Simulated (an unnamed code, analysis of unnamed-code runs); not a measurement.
# Calculated records

## Can an added electron hop between V atoms in VCrO4 (Cmcm)?

The cell holds 48 atoms: 8 V, 8 Cr and 32 O. Cell: a = 10.243 Å, b = 8.208 Å, c = 9.968 Å, α = 67.8°, β = 47.9°, γ = 64.3°. It derives from VCrO4 (space group Cmcm). Nearest the centre at fractional (0.500, 0.000, 0.000): V5 at 1.91 Å, V4 at 1.97 Å, O17 at 2.10 Å, O31 at 2.11 Å, O26 at 2.15 Å, O24 at 2.16 Å, O35 at 2.20 Å, O42 at 2.20 Å. The cell carries charge −1.

| Quantity | Value |
| --- | --- |
| method | plane-wave PAW DFT, PBEsol+U; relaxation of all atoms of a supercell at fixed charge in a uniform background (and 3 further levels or steps) |
| program | unnamed code and analysis of the unnamed code runs 0.2.0 |
| settings of one run | cutoff 420 eV, 1×1×1 k-mesh, smearing width 0.01 eV, sites (4, 3), host order antiferromagnetic in the unit cell, high spin, cell from the host's, relaxed in a run of its own, Hubbard terms V d U_eff 5 eV; Cr d U_eff 4.5 eV |
| cost | 14 runs, 5.3 min in all on 8 threads of Arm Neoverse V1, shared host (the runs of this entry) |
| notes | The cell carries charge −1 in a uniform background. The run is spin-polarised, with a total moment of 1.00 μB a cell (absolute 27.03). One k-point samples the zone, so gaps and level spacings can miss the band edges. A straight line need not be the lowest path, so the true barrier at this U can be lower, or higher if the ends can still break their symmetry. The magnetic order was assumed and need not be the ground state. The total moment is locked, so a carrier of the other spin direction was not tried. Keep in mind: sampling at the zone centre alone can move energies of charged and open-shell states by tenths of an eV or more in cells of this size; the images are only 8.2 Å apart; gap and trapping depend on the U chosen (V d 5.0 eV, Cr d 4.5 eV). |
| barrier forward | 0.24 eV |
| barrier backward | 0.24 eV |
| distance of the two sites without the carrier | 3.85 Å |
| carrier at the midpoint | on one site |

On this line the electron must cross 0.24 eV to hop 3.85 Å; both ends have the same energy within 0.005 eV. At the midpoint the lowest state found keeps the carrier on one site, so the two localised curves cross in a cusp. This suggests weak coupling and a hop slower than the barrier alone implies, though U itself penalises the shared state.

[Hosts, paths, dates, database ids (printed as entryN), source tags and the programs' standing remarks are cut or masked in the printed files.]
